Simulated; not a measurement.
## Charge state +1 of Ta_Si in SiC (F-43m)

Aim: the structure, spin and electronic states of Ta_Si in SiC (F-43m) with charge +1. The model is a cell of 54 host atoms with 1 Si taken out and 1 Ta put in.

Program: an electronic-structure code. Level of theory: plane-wave PAW DFT, r2SCAN; relaxation and single points of a defect supercell at fixed charge in a uniform background. Results are calculated unless marked as measured.

### 1. The structure

The cell holds 54 atoms: 26 Si, 27 C and 1 Ta. Its edges and angles: a = 9.242 Å, b = 9.242 Å, c = 9.242 Å, α = 60.0°, β = 60.0°, γ = 60.0°. It derives from SiC (space group F-43m). Nearest the centre at fractional (0.333, 0.667, 0.667): Ta35 at 0.00 Å, C30 at 1.89 Å, C34 at 1.89 Å, C36 at 1.89 Å, C18 at 1.89 Å, Si25 at 3.08 Å, Si23 at 3.08 Å, Si13 at 3.08 Å. The cell carries charge +1.

Coordinates:

```xyz
54
Lattice="0.0000 6.5349 6.5349 6.5349 0.0000 6.5349 6.5349 6.5349 0.0000" Properties=species:S:1:pos:R:3 pbc="T T T"
Si    0.0000    0.0000    0.0000
C     1.0891    1.0891    1.0891
Si    2.1783    2.1783    0.0000
C     3.2674    3.2674    1.0891
Si    4.3566    4.3566    0.0000
C     5.4457    5.4457    1.0891
Si    2.1783    0.0000    2.1783
C     3.2674    1.0891    3.2674
Si    4.3566    2.1783    2.1783
C     5.4457    3.2674    3.2674
Si    6.5349    4.3566    2.1783
C     7.6240    5.4457    3.2674
Si    4.3566    0.0000    4.3566
C     5.4457    1.0891    5.4457
Si    6.5349    2.1783    4.3566
C     7.6240    3.2674    5.4457
Si    8.7132    4.3566    4.3566
C     9.8023    5.4457    5.4457
Si    0.0000    2.1783    2.1783
C     1.0891    3.2674    3.2674
Si    2.1783    4.3566    2.1783
C     3.2674    5.4457    3.2674
Si    4.3566    6.5349    2.1783
C     5.4457    7.6240    3.2674
Si    2.1783    2.1783    4.3566
C     3.2674    3.2674    5.4457
Si    4.3566    4.3566    4.3566
C     5.4457    5.4457    5.4457
Si    6.5349    6.5349    4.3566
C     7.6240    7.6240    5.4457
Si    4.3566    2.1783    6.5349
C     5.4457    3.2674    7.6240
Si    6.5349    4.3566    6.5349
C     7.6240    5.4457    7.6240
Ta    8.7132    6.5349    6.5349
C     9.8023    7.6240    7.6240
Si    0.0000    4.3566    4.3566
C     1.0891    5.4457    5.4457
Si    2.1783    6.5349    4.3566
C     3.2674    7.6240    5.4457
Si    4.3566    8.7132    4.3566
C     5.4457    9.8023    5.4457
Si    2.1783    4.3566    6.5349
C     3.2674    5.4457    7.6240
Si    4.3566    6.5349    6.5349
C     5.4457    7.6240    7.6240
Si    6.5349    8.7132    6.5349
C     7.6240    9.8023    7.6240
Si    4.3566    4.3566    8.7132
C     5.4457    5.4457    9.8023
Si    6.5349    6.5349    8.7132
C     7.6240    7.6240    9.8023
Si    8.7132    8.7132    8.7132
C     9.8023    9.8023    9.8023
```

The host's dielectric constants go in as inputs: 7.06 for the electrons alone, 10.43 with the ions, computed on the host (DFPT, PBEsol, on the r2SCAN cell), and a cell off the functional's own equilibrium shifts the ionic part.

The cell's shortest repeat is 9.2 Å.

### 2. Relaxation, r2SCAN

Random displacements of about 0.05 Å break the site symmetry at the start, so that the relaxation can reach a distorted minimum if there is one. Forces are taken on a 2×2×2 shifted mesh. The cell holds 1 electron fewer than the neutral one, with a uniform background that keeps it neutral on the whole.

qp1.relax/input.yaml reads:

```yaml
crystal:
  lattice:
    - [0.0, 2.17829624, 2.17829624]
    - [2.17829624, 0.0, 2.17829624]
    - [2.17829624, 2.17829624, 0.0]
  atoms:
    - { symbol: Si, position: [0.0, 0.0, 0.0] }
    - { symbol: C, position: [0.25, 0.25, 0.25] }
  supercell: [3, 3, 3]
  defects: [{ substitution: { at: 34, symbol: Ta } }]
total_charge: 1
basis:
  ecutwfc: 500
  xc_grid: 2
hamiltonian:
  xc: r2scan
  pseudopotentials: { kind: paw, paw: { folder: soft_1 } }
kpoints:
  mp_grid: { grid: [2, 2, 2], shift: [0.5, 0.5, 0.5] }
scf:
  occupations: { method: fixed }
  max_iter: 80
output:
  forces: true
  charged_corrections: { epsilon: 7.06, static_epsilon: 10.43 }
relax:
  f_tol: 0.02
  max_steps: 80
  random_displacement: { amplitude: 0.05, seed: 4406 }
checkpoint:
  write: "../qp1.relax.run"
  compress: false
  write_wavefunctions: true
  write_every: 100000
```

Launch:

```sh
> dft run input.yaml --threads 4 --pin off --max-ram 7536MiB --backend cpu --events-out ev --progress --plain --runs-dir out
```

Numbers of over 12 decimals in the logs are rounded to 6 here.

Output:

```text
[... repeated set-up lines and file paths are left out, and long positions are rounded to six places ...]
Engine: dft, aarch64-unknown-linux-gnu
Pseudopotentials: kind: paw
Pseudopotential: Si, paw, valence charge 4, recommended cutoff 500 eV (meta_gga), soft_1/Si.paw
Pseudopotential: C, paw, valence charge 4, recommended cutoff 500 eV (meta_gga), soft_1/C.paw
Pseudopotential: Ta, paw, valence charge 13, recommended cutoff 500 eV (meta_gga), soft_1/Ta.paw
Functional definition: r2SCAN
  parameter k0 = 0.174
  parameter k1 = 0.065
  parameter a1 = 4.9479
  exchange = r2scan_x(k0 = k0, k1 = k1, a1 = a1)
  correlation = r2scan_c
Crystal: 54 atoms, lattice volume = 558.142 Å³
Basis set: ecut = 500 eV, 14163 PW (Γ), exchange–correlation on 144×144×144 points (8 copies of the dense FFT grid, shifted against one another)
Bands: 166, of which v1, the nominal top of the filled ones, is band 112 counted from 1 (111 counted from 0)
Symmetry: 1 space group operations
k-points: 4 of 8 (time reversal used)
Non-local potential: Si, projectors of the file, l = 0: 2, l = 1: 2, l = 2: 1
Non-local potential: C, projectors of the file, l = 0: 2, l = 1: 2, l = 2: 1
Non-local potential: Ta, projectors of the file, l = 0: 3, l = 1: 2, l = 2: 2, l = 3: 1
PAW form: soft (Blöchl's): semilocal exchange-correlation on the pseudo side does not see the compensation charge
PAW frozen core: Si, regenerated for the run's functional (the file was generated under x = pbe(κ = 0.804, μ = 0.219515), c = pbe(β = 0.066725))
PAW frozen core: C, regenerated for the run's functional (the file was generated under x = pbe(κ = 0.804, μ = 0.219515), c = pbe(β = 0.066725))
PAW frozen core: Ta, regenerated for the run's functional (the file was generated under x = pbe(κ = 0.804, μ = 0.219515), c = pbe(β = 0.066725))
PAW one-centre angular grid: Si, 302 points (default); XC on 160 Gauss nodes
PAW one-centre angular grid: C, 302 points (default); XC on 219 of its mesh's 2255 points in the sphere
PAW one-centre angular grid: Ta, 590 points (default); XC on 160 Gauss nodes
Initial density: superposition of atomic densities (chi_scale 0.1, normalization cell, long waves kept (reshape's long-wave potential 0.14 eV rms))
Initial wavefunctions: pseudopotential atomic-orbital guess
Functional: x = r2scan, c = r2scan; τ floored in thin density (d = 2e-4 eV/Å³)
SCF iter   1: F=—  HF=-33411.081286 eV  |F-HF|=—  |Δ(HF+E_count)|=         —  Δρ=1.38e-1  dr2=1.35e2  dr2_τ=1.46e1  ethr=3.10e-3  ⟨swp⟩=4.0  Hψ=2298  notcnv=0  defer=205
preconditioner: auto → Resta (q_TF=auto, 2.343 Å⁻¹)  ε∞=4.0  [insulator: Δε(μ)=2.629 eV  Ē_g=13.337 eV  n_scr=112 (ndim 8)  ℏωp=23.1 eV  f_vac=0.000  ε∞_Penn≈4.0]
SCF iter   2: F=—  HF=-33376.543023 eV  |F-HF|=—  |Δ(HF+E_count)|=    3.45e1  Δρ=5.13e-2  dr2=1.48e1  dr2_τ=1.45e0  ethr=3.10e-3  ⟨swp⟩=4.5  Hψ=1683  notcnv=0  defer=204
SCF iter   3: F=—  HF=-33376.925930 eV  |F-HF|=—  |Δ(HF+E_count)|=   3.83e-1  Δρ=1.86e-2  dr2=1.30e0  dr2_τ=4.98e-2  ethr=3.10e-3  ⟨swp⟩=3.0  Hψ=927  notcnv=0  defer=205
SCF iter   4: F=—  HF=-33377.201331 eV  |F-HF|=—  |Δ(HF+E_count)|=   2.75e-1  Δρ=2.91e-3  dr2=8.47e-2  dr2_τ=1.56e-2  ethr=5.80e-4  ⟨swp⟩=3.2  Hψ=1083  notcnv=0  defer=208
SCF iter   5: F=—  HF=-33377.188341 eV  |F-HF|=—  |Δ(HF+E_count)|=   1.30e-2  Δρ=8.57e-4  dr2=2.85e-3  dr2_τ=5.25e-4  ethr=3.78e-5  ⟨swp⟩=3.8  Hψ=941  notcnv=0  defer=208
SCF iter   6: F=—  HF=-33377.189116 eV  |F-HF|=—  |Δ(HF+E_count)|=   7.75e-4  Δρ=2.29e-4  dr2=3.21e-4  dr2_τ=5.67e-5  ethr=1.27e-6  ⟨swp⟩=2.0  Hψ=977  notcnv=0  defer=208
SCF iter   7: F=—  HF=-33377.189132 eV  |F-HF|=—  |Δ(HF+E_count)|=   1.56e-5  Δρ=7.04e-5  dr2=2.45e-5  dr2_τ=2.75e-6  ethr=1.43e-7  ⟨swp⟩=2.0  Hψ=877  notcnv=0  defer=208
SCF iter   8: F=-33377.189133 eV  HF=-33377.189133 eV  |F-HF|=8.08e-8  |Δ(HF+E_count)|=   1.37e-6  Δρ=1.30e-5  dr2=8.28e-7  dr2_τ=9.30e-8  ethr=4.46e-9  ⟨swp⟩=5.0  Hψ=2008  notcnv=0
SCF 1 converged in 8 iterations: F = -33377.189133 eV  dr2 = 8.28e-7
  greatest PAW one-centre occupation: 1.000 electrons in one spin orbital (limit 2), on the Ta atom at site 34 (counted from 0), in its partial waves of l = 0
relax step   1: F+E_penalty+E_count = -33377.18913308 eV  Δ(F+E_penalty+E_count) = +0.000e0 eV  max|allowed force component| = 5.207e0 eV/Å  Δτ_max = 0.0000 Å  (8 SCF iters, dr2 threshold 1.00e-5 eV, accepted)
[... the SCF cycles and remarks between the steps are left out from here to the last step ...]
relax step   2: F+E_penalty+E_count = -33380.24053960 eV  Δ(F+E_penalty+E_count) = -3.051e0 eV  max|allowed force component| = 1.356e0 eV/Å  Δτ_max = 0.1518 Å  (6 SCF iters, dr2 threshold 1.00e-4 eV, accepted)
relax step   3: F+E_penalty+E_count = -33380.68200033 eV  Δ(F+E_penalty+E_count) = -4.415e-1 eV  max|allowed force component| = 9.179e-2 eV/Å  Δτ_max = 0.0405 Å  (5 SCF iters, dr2 threshold 1.00e-4 eV, accepted)
relax step   4: F+E_penalty+E_count = -33380.68431198 eV  Δ(F+E_penalty+E_count) = -2.312e-3 eV  max|allowed force component| = 6.237e-3 eV/Å  Δτ_max = 0.0045 Å  (5 SCF iters, dr2 threshold 5.27e-7 eV, accepted)
iter 1 solved again at ethr=5.87e-11 eV; its pass at ethr=3.10e-3 eV (dr2=1.32e-7 eV) is discarded
SCF iter   1: F=—  HF=-33380.684312 eV  |F-HF|=—  |Δ(HF+E_count)|=         —  Δρ=4.93e-6  dr2=1.32e-7  dr2_τ=1.76e-8  ethr=5.87e-11  ⟨swp⟩=1.0  Hψ=1564  notcnv=0  defer=204
SCF iter   2: F=-33380.684312 eV  HF=-33380.684312 eV  |F-HF|=1.53e-8  |Δ(HF+E_count)|=   1.29e-8  Δρ=2.53e-6  dr2=3.08e-8  dr2_τ=1.83e-9  ethr=4.46e-11  ⟨swp⟩=3.0  Hψ=1954  notcnv=0
SCF 5 converged in 2 iterations: F = -33380.684312 eV  dr2 = 3.08e-8
relax step   5: F+E_penalty+E_count = -33380.68431202 eV  Δ(F+E_penalty+E_count) = -3.531e-8 eV  max|allowed force component| = 6.251e-3 eV/Å  Δτ_max = 0.0000 Å  (2 SCF iters, accepted)
NSCF: frozen V_eff on 4 k-points
the band table was solved once a step of the walk had ended and its energy, with any forces and stress, was formed, with the checks that follow a solve (3862 applications of the Hamiltonian). They found nothing against the state; [...]
iter 1 solved again at ethr=1.37e-11 eV; its pass at ethr=3.10e-3 eV (dr2=3.07e-8 eV) is discarded
SCF iter   1: F=—  HF=-33380.684312 eV  |F-HF|=—  |Δ(HF+E_count)|=         —  Δρ=2.53e-6  dr2=3.07e-8  dr2_τ=1.83e-9  ethr=1.37e-11  ⟨swp⟩=1.0  Hψ=1844  notcnv=0
SCF iter   2: F=-33380.684312 eV  HF=-33380.684312 eV  |F-HF|=6.84e-9  |Δ(HF+E_count)|=   1.13e-8  Δρ=1.59e-6  dr2=1.24e-8  dr2_τ=2.52e-10  ethr=1.37e-11  ⟨swp⟩=3.0  Hψ=1451  notcnv=0
SCF 6 converged in 2 iterations: F = -33380.684312 eV  dr2 = 1.24e-8
NSCF: frozen V_eff on 4 k-points
the band table was solved once a step of the walk had ended and its energy, with any forces and stress, was formed, with the checks that follow a solve (2484 applications of the Hamiltonian). They found nothing against the state; [...]
SCF converged after 2 iterations
Free energy (F): -33380.684312 eV
Harris-Foulkes:  -33380.684312 eV  (|F-HF|=6.84e-9)
Internal energy: -33380.684312 eV  (E = F + TS)
E sigma→0 (E₀):  -33380.684312 eV
Fermi energy:    9.567426 eV
--- Per-component energies (eV) ---
  E_band       = 506.436050
  E_kinetic    = 3958.803953
  E_local      = -3651.656488  (includes V_loc(G=0)·N_el)
  E_nonlocal   = 1156.177001
  E_hartree    = 1309.927754
  E_xc         = -2984.030724
  E_vxc        = -3378.283137  (∫ρ·V_xc dr)
  E_paw        = -24552.780335  (= ΣΔE_a)
  E_vpaw       = -356.379627  (= ΣTr[D̂ρ^β])
  E_aug_tail   = 0.000464  (compensation charges beyond the density's cutoff)
  E_vtau       = 157.918228  (kinetic-family band-sum trace: ∫τ·v_τ [+ j·A + Jᵃ·Aᵃ] dr)
  E_ewald      = -8613.713244
  E_core_change = -3.412693  (= ΣΔE_core)
  E_smearing   = -0.000000  (= −TS)
  E_closure    = -0.000000  (closes the sum)
  E_deformation_potential = 18.505103  (in the stress; not in F)
  Σ components = -33380.684312   (vs F -33380.684312, Δ=0.00e0)
--- Forces (eV/Å), atoms counted from 1 ---
  atom   1  Si    -0.00061803    -0.00116053    -0.00001405
  atom   2  C      0.00043490     0.00067100     0.00006136
  [... 2 atoms left out ...]
  atom   5  Si    -0.00123094    -0.00085108     0.00309250
  [... 7 atoms left out ...]
  atom  13  Si    -0.00035396     0.00587805    -0.00120711
  [... 4 atoms left out ...]
  atom  18  C     -0.00431710    -0.00571803    -0.00021229
  [... 4 atoms left out ...]
  atom  23  Si    -0.00227180     0.00424556    -0.00145642
  [... 6 atoms left out ...]
  atom  30  C      0.00016089    -0.00059507    -0.00173125
  atom  31  Si    -0.00285911    -0.00421467     0.00237342
  [... 2 atoms left out ...]
  atom  34  C     -0.00202417     0.00437520    -0.00223843
  atom  35  Ta     0.00621120    -0.00106540     0.00415882
  atom  36  C     -0.00042503    -0.00095124    -0.00147280
  [... 16 atoms left out ...]
  atom  53  Si     0.00458455    -0.00308070    -0.00237930
  [... 1 atom left out ...]
  max |Σ_I F_I| component: 7.79e-3 eV/Å
--- Charged-cell corrections in eV (Makov–Payne, q = +1.000 e, ε = 10.430) ---
  F (periodic)     = -33380.684312  (uncorrected; the corrections below are reported, never added to it)
  E_corr1          = +0.242156  (monopole, q²α_M/2εL)
  F Makov-Payne    = -33380.442156  (F + E_corr1; no measured alignment; for a localised charge, not one spread in a band: unchecked)
  no potential alignment in this run, which stands beside a crystal: run the host's input off dft write-host-input, and read the two finished runs by dft place-levels (neither reads a slab, a wire or a sheet, whose cell leaves a vacuum)
--- Band table (eV) ---
  k-point 0: bands = ["-59.3319", "-25.3866", "-25.3864", "-25.3846", [... 158 left out ...] "18.2840", "18.4765", "18.4768", "18.7065"]
  k-point 1: bands = ["-59.3319", "-25.3866", "-25.3864", "-25.3846", [... 158 left out ...] "18.3424", "18.3905", "18.4297", "18.5143"]
  [... further k-points left out ...]
--- Relaxed structure (5 steps of the walk, 5 accepted, 0 SCFs on fresh bases) ---
  F+E_penalty+E_count = -33380.68431202 eV   max|allowed force component| = 6.251e-3 eV/Å
  atoms:
    - { symbol: Si, position: [0.000441, 1.8081824694090285e-6, 0.001002] }
    - { symbol: C, position: [0.084161, 0.082998, 0.083992] }
    [... 2 atoms left out ...]
    - { symbol: Si, position: [-0.002194, 0.004286, 0.666499] }
    [... 7 atoms left out ...]
    - { symbol: Si, position: [-0.002222, 0.665500, 0.005304] }
    [... 4 atoms left out ...]
    - { symbol: C, position: [0.067882, 0.755074, 0.756132] }
    [... 4 atoms left out ...]
    - { symbol: Si, position: [0.333334, 0.004335, 0.666520] }
    [... 6 atoms left out ...]
    - { symbol: C, position: [0.422933, 0.400010, 0.756067] }
    - { symbol: Si, position: [0.333327, 0.665535, 0.005339] }
    [... 2 atoms left out ...]
    - { symbol: C, position: [0.422863, 0.755129, 0.401003] }
    - { symbol: Ta, position: [0.334263, 0.666370, 0.667392] }
    - { symbol: C, position: [0.423002, 0.755174, 0.756174] }
    [... 16 atoms left out ...]
    - { symbol: Si, position: [0.672161, 0.665536, 0.666527] }
    [... 1 atom left out ...]
```

Run time: 2.1 min. Hardware: 4 threads of Arm Neoverse V1, shared host; peak memory 2.8 GiB.

Step by step:

| step | energy less that of the first step (eV) | largest force component (eV/Å) |
| --- | --- | --- |
| 1 | 0.0000 | 5.2067 |
| 2 | -3.0514 | 1.3559 |
| 3 | -3.4929 | 0.0918 |
| 4 | -3.4952 | 0.0062 |
| 5 | -3.4952 | 0.0063 |

The atoms that moved most (Å, from the sites as typed, ahead of the random displacement, the mean shift of all atoms taken out):

| atom | dx | dy | dz | length |
| --- | --- | --- | --- | --- |
| C36 | 0.072 | 0.072 | 0.072 | 0.125 |
| C30 | -0.071 | 0.071 | -0.071 | 0.123 |
| C34 | -0.071 | -0.071 | 0.071 | 0.123 |
| C18 | 0.071 | -0.070 | -0.071 | 0.123 |
| Si53 | -0.011 | 0.025 | 0.025 | 0.037 |
| Si31 | 0.025 | 0.025 | -0.011 | 0.037 |
| Si47 | -0.025 | 0.025 | 0.011 | 0.037 |
| Si23 | 0.025 | -0.011 | 0.025 | 0.037 |

The largest force component ends at 0.0063 eV/Å, within the tolerance of 0.02 eV/Å. The energy fell by 3.50 eV, counted from the randomly displaced start.

Neighbours of Ta35 at the end:

| atom | distance (Å) |
| --- | --- |
| C36 | 2.010 |
| C30 | 2.010 |
| C18 | 2.010 |
| C34 | 2.010 |
| Si53 | 3.115 |
| Si31 | 3.115 |
| Si23 | 3.115 |
| Si51 | 3.116 |
| Si25 | 3.116 |
| Si47 | 3.116 |
| Si21 | 3.116 |
| Si5 | 3.116 |
| Si13 | 3.116 |
| Si17 | 3.117 |
| Si29 | 3.117 |
| Si33 | 3.117 |

[end of part 1 of 2]

[Logs are printed without paths, hosts, clocks, repeated set-up lines and the standing remarks that a program may print on its own settings, such as how far it seeks lower states.]

[Hosts, paths, dates, database ids (printed as entryN), source tags and the programs' standing remarks are cut or masked in the printed files.]

[A defect's name tells the site on which it was built; relaxed atoms can leave that site.]

[For some hosts the program warned that the k-mesh of the response run may be too coarse for force constants and the static dielectric constant; such warnings are not shown here.]
